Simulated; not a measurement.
An input for the program (BiTeI (P3m1)):

```yaml
crystal:
  lattice:
    - [4.3391, 0.0, 0.0]
    - [-2.16955, 3.757771, 0.0]
    - [0.0, 0.0, 6.854]
  atoms:
    - { symbol: Bi, position: [0.0, 0.0, 0.921036962] }
    - { symbol: Te, position: [0.6666666667, 0.3333333333, 0.6749445751] }
    - { symbol: I, position: [0.3333333333, 0.6666666667, 0.2233184529] }
kpoints:
  mp_grid: { grid: [6, 6, 4] }
  band_path:
    path:
      - [0.0, 0.0, 0.0]
      - [0.49999999, 1.0e-08, 0.0]
      - [0.33333333, 0.33333335, 0.0]
      - [0.0, 0.0, 0.5]
      - [0.49999999, 1.0e-08, 0.5]
      - [0.33333333, 0.33333335, 0.5]
      - [0.033333333, 0.033333335, 0.5]
    npoints: 1
hamiltonian:
  xc: hse06
  pseudopotentials: { kind: paw, paw: { folder: soft_1 } }
scf:
  occupations: { method: fixed }
  n_extra_bands: 5
output:
  eigenvalues: true
  write_density: true
  write_potential: true
  elf: true
  volumetric_format: npy
```

```sh
dft run input.yaml --threads 3 --pin off --max-ram 92160MiB --backend cuda --events-out ev --progress --plain --runs-dir out --devices 1 --max-vram 13GiB
```

Question: Estimate wall time and host memory on 1 × NVIDIA H100 80GB HBM3 (shared by 6 runs) with 3 threads of AMD EPYC 7R13 (Zen 3), shared host.

It took 21 s; on shared hardware allow 11 s to 42 s. Peak host memory was 1.5 GiB. The sizes that set the cost: 2213 plane waves a state, 24 irreducible k points and 21 SCF cycles.

Exact exchange couples every pair of k points and filled bands, so it costs far more than a semilocal run.

[Paths, hosts, dates, memory and timing lines, banners, echoed tables and standing remarks are left out of the program output.]

[Logs are printed without paths, hosts, clocks, repeated set-up lines and the standing remarks that a program may print on its own settings, such as how far it seeks lower states.]

[Runs of the session that timed out or met a known fault of the program may be left out.]

[Cells called generated may have been cut or substituted from an entry of the Crystallography Open Database or the Materials Project.]

[Hosts, paths, dates, database ids (printed as entryN), source tags and the programs' standing remarks are cut or masked in the printed files.]
